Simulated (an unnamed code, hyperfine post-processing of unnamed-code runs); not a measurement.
# LaF3: muon and muonium states, part 2 of 2

Aim: the sites at which an implanted muon comes to rest in LaF3, and what a muon-spin experiment would see there. The muon is a hydrogen atom in the runs.

unnamed code; PBE.

So far. Step 2 (Start at (0.286, 0.251, 0.254), cell charge +1): With ¹⁹F at 1.11 Å and ¹⁹F at 1.16 Å as the nearest spin-1/2 nuclei, the zero-field signal is simulated from their dipoles alone. Step 3 (Start at (0.286, 0.251, 0.254), neutral cell): Nearest to the muon at the end: F 1.77 Å, F 2.09 Å, F 2.16 Å, F 2.28 Å, F 2.28 Å, F 2.50 Å. The cell's moment is 1.00 μB; no contact coupling was obtained.

## Step 5: Start at (1.003, 1.038, 0.541), neutral cell

Level of this step: DFT, PBE, plane-wave PAW, PAW set soft_1, collinear spin, scalar-relativistic (unnamed code).

The electron is added to the relaxed positive state, to see whether it binds there.

Contents of input.yaml:

```yaml
crystal:
  lattice:
    - [4.198685, 0.0, -4.663932]
    - [-4.198685, 5.332495, 0.0]
    - [4.198685, 5.332495, 4.663932]
  atoms:
    - { symbol: La, position: [0.9854182856, 0.2631696506, 0.2453484617] }
    - { symbol: La, position: [0.3508603607, 0.8917323244, 0.5807072751] }
    - { symbol: La, position: [0.7028919056, 0.6100634821, 0.9078188597] }
    - { symbol: La, position: [0.7056627859, 0.5983758792, 0.3887804895] }
    - { symbol: La, position: [0.0564146118, 0.286365061, 0.7621516944] }
    - { symbol: La, position: [0.3821163719, 0.9419539192, 0.0537899859] }
    - { symbol: F, position: [0.8260936234, 0.9360244505, 0.5518647615] }
    - { symbol: F, position: [0.2971325626, 0.6136256544, 0.8814646648] }
    - { symbol: F, position: [0.6232556459, 0.3406070783, 0.1943427466] }
    - { symbol: F, position: [0.7301385863, 0.8442155963, 0.1093997368] }
    - { symbol: F, position: [0.0512471468, 0.5001679607, 0.4439651152] }
    - { symbol: F, position: [0.4467099228, 0.2700427089, 0.8304592355] }
    - { symbol: F, position: [0.2033222302, 0.1918360149, 0.526123042] }
    - { symbol: F, position: [0.6435353835, 0.9658976588, 0.8075362549] }
    - { symbol: F, position: [1.0146906321, 0.6457542313, 0.1133587702] }
    - { symbol: F, position: [0.0884147681, 0.9130114104, 0.3434136207] }
    - { symbol: F, position: [0.4588566696, 0.5912688944, 0.6110113554] }
    - { symbol: F, position: [0.8228696627, 0.288114671, 0.9724825573] }
    - { symbol: F, position: [0.6440031364, 0.2386272509, 0.5312303174] }
    - { symbol: F, position: [0.0893907987, 0.9217681338, 0.8211687437] }
    - { symbol: F, position: [0.3577070448, 0.5360450606, 0.2264234184] }
    - { symbol: F, position: [0.540669476, 0.929122239, 0.3278160392] }
    - { symbol: F, position: [0.9218288325, 0.5891992963, 0.6824087106] }
    - { symbol: F, position: [0.168138237, 0.1752117296, 0.0519090069] }
    - { symbol: H, position: [1.0026113192, 1.0376596435, 0.5409051366], spin: 0.8 }
magnetization:
  spin_polarized: true
kpoints:
  mp_grid: { grid: [2, 2, 2] }
scf:
  lower_state_search: "off"
  occupations: { method: fermi_dirac, width: 0.02 }
hamiltonian:
  xc: pbe
  pseudopotentials: { kind: paw, paw: { folder: soft_1 } }
output:
  forces: true
# [... lines on directions and stored grids left out ...]
relax:
  f_tol: 0.03
  max_steps: 35
```

Run with:

```bash
> dft run input.yaml --threads 4 --pin off --max-ram 8192MiB --backend cpu --events-out ev --progress --plain --runs-dir out
```

Numbers of over 12 decimals in the logs are rounded to 6 here.

The log of the run:

```text
[...]
Crystal: 25 atoms, lattice volume = 313.269 Å³
Basis set: ecut = 420 eV, 6119 PW (Γ), exchange–correlation on 90×96×120 points (8 copies of the dense FFT grid, shifted against one another)
Bands: 122, of which v1, the nominal top of the filled ones, is band 97 counted from 1 (96 counted from 0)
Symmetry: 1 space group operations
[...]
k-points: 8
[...]
Starting moments: Σ|m| = 0.8 μB on 1 of 25 sites
[...]
SCF iter   1: F=—  HF=-52127.535459 eV  |F-HF|=—  |Δ(HF+E_count)|=         —  Δρ=7.80e-2 (↑7.80e-2 ↓7.66e-2)  dr2=9.11e1  dr2_m=2.47e-1  M=0.005 μB ∫|m|=0.200 μB  β_m=0.30  ethr=3.10e-3  ⟨swp⟩=5.0  Hψ=6728  notcnv=0
[...]
SCF iter   2: F=—  HF=-52113.864132 eV  |F-HF|=—  |Δ(HF+E_count)|=    1.37e1  Δρ=2.74e-2 (↑2.74e-2 ↓2.60e-2)  dr2=1.48e1  dr2_m=1.39e-1  M=0.010 μB ∫|m|=0.166 μB  β_m=0.30  ethr=3.10e-3  ⟨swp⟩=4.1  Hψ=4731  notcnv=0
[...]
- { symbol: La, position: [0.343707, 0.880963, 0.587946] }
    - { symbol: La, position: [0.689011, 0.604211, 0.910032] }
    - { symbol: La, position: [0.707051, 0.597268, 0.386302] }
    - { symbol: La, position: [0.046157, 0.286056, 0.755463] }
    - { symbol: La, position: [0.370954, 0.942271, 0.063617] }
    - { symbol: F, position: [0.850607, 0.951932, 0.544556] }
    - { symbol: F, position: [0.288422, 0.617929, 0.878798] }
    - { symbol: F, position: [0.601239, 0.319004, 0.193250] }
    - { symbol: F, position: [0.730940, 0.855103, 0.111153] }
    - { symbol: F, position: [0.070064, 0.510282, 0.451457] }
    - { symbol: F, position: [0.440391, 0.259275, 0.828032] }
    - { symbol: F, position: [0.227173, 0.201930, 0.522316] }
    - { symbol: F, position: [0.645636, 0.963837, 0.805779] }
[...]
- { symbol: F, position: [0.354846, 0.536238, 0.218627] }
    - { symbol: F, position: [0.538196, 0.912544, 0.338303] }
    - { symbol: F, position: [0.908345, 0.589349, 0.680632] }
    - { symbol: F, position: [0.164401, 0.184735, 0.047373] }
    - { symbol: H, position: [1.029401, 1.052900, 0.534765] }
[key lines of the parts left out:]
SCF converged after 19 iterations
Magnetization: 0.9993 μB (96.9997 up, 96.0003 down)
Free energy (F): -52111.404586 eV
Fermi energy:    13.319551 eV
```

Wall time 4.1 min (4 threads of Arm Neoverse V1, shared host); peak memory 1.4 GiB.

Step by step:

| step | energy less that of the first step (eV) | largest force component (eV/Å) |
| --- | --- | --- |
| 1 | 0.0000 | 0.4042 |
| 2 | -0.0015 | 0.4582 |
| 3 | -0.0558 | 0.1003 |
| 4 | -0.0640 | 0.3789 |
| 5 | -0.0764 | 0.1101 |
| 6 | -0.0835 | 0.0775 |
| 7 | -0.0849 | 0.0150 |

The atoms that moved most (Å):

```csv
atom,dx,dy,dz,length
H25,0.023,0.049,-0.154,0.163
F9,-0.006,-0.121,0.098,0.156
F7,0.005,0.046,-0.148,0.155
F15,0.004,0.014,0.150,0.151
F13,0.042,0.034,-0.129,0.140
F17,0.093,0.066,-0.063,0.131
F11,0.068,0.094,-0.053,0.127
F19,0.059,-0.047,-0.101,0.126
```

The relaxed structure:

```xyz
25
Lattice="4.1987 0.0000 -4.6639 -4.1987 5.3325 0.0000 4.1987 5.3325 4.6639" Properties=species:S:1:pos:R:3 pbc="T T T"
La    4.0467    2.6822   -3.3921
La    0.2128    7.8330    1.1391
La    4.1770    8.0747    1.0308
La    2.0829    5.2449   -1.4960
La    2.1647    5.5539    3.3082
La   -2.1317    5.3639   -1.4334
F     1.8610    7.9800   -1.4274
F     2.3063    7.9813    2.7535
F     1.9964    2.7316   -1.9028
F    -0.0546    5.1526   -2.8906
F     0.0472    5.1285    1.7788
F     4.2371    5.7981    1.8079
F     2.2990    3.8620    1.3765
F     2.0472    9.4365    0.7469
F     2.0292    4.0621   -4.0534
F    -2.0314    6.6856    1.0852
F     2.1029    6.4776    0.6470
F     6.2825    6.7417    0.6938
F     3.9915    4.0582   -0.6271
F    -0.0429    9.2944    3.5015
F     0.1563    4.0253   -0.6353
F    -0.1513    6.6701   -0.9323
F     4.1971    6.7722   -1.0620
F     0.1135    1.2377   -0.5458
H     2.1466    8.4662   -2.3069
```

Nearest to the muon at the end: F 1.04 Å, F 1.23 Å, F 2.19 Å, F 2.46 Å, La 2.58 Å, La 2.60 Å. The cell's moment is 1.00 μB; no contact coupling was obtained.

## Step 6: The sites together

```
start  cell charge  energy above the lowest of this charge (eV)  nearest atoms (Å)  A_iso (MHz)  Δ (μs⁻¹)
    1           +1                                         0.00     F 1.11, F 1.16            -     1.570
    1            0                                         0.00     F 1.77, F 2.09            -         -
    2           +1                                         0.41     F 1.03, F 1.26            -     1.678
    2            0                                         0.48     F 1.04, F 1.23            -         -
```

## Step 7: Summary of results

```yaml
lowest_site_found_positive_muon: F 1.11, F 1.16 Å; Δ 1.570 μs⁻¹
lowest_site_found_neutral_cell: F 1.77, F 2.09 Å; no coupling read
```

**Reading.** The positive muon sits between two fluorines, the F–μ–F state. In zero field the polarisation of the positive muon would oscillate slowly, by dipolar coupling to the two nearest spins. Only a few starting points were tried, so a lower site may exist. The muon is held at rest: its zero-point motion, several tenths of an eV, can reorder sites and changes contact couplings. A charged cell sits in a uniform background, and the muon's images lie only 6.3 Å apart, which can shift site energies by tenths of an eV. Semilocal functionals tend to spread the electron of a neutral centre too far.

[Logs are printed without paths, hosts, clocks, repeated set-up lines and the standing remarks that a program may print on its own settings, such as how far it seeks lower states.]

[Hosts, paths, dates, database ids (printed as entryN), source tags and the programs' standing remarks are cut or masked in the printed files.]
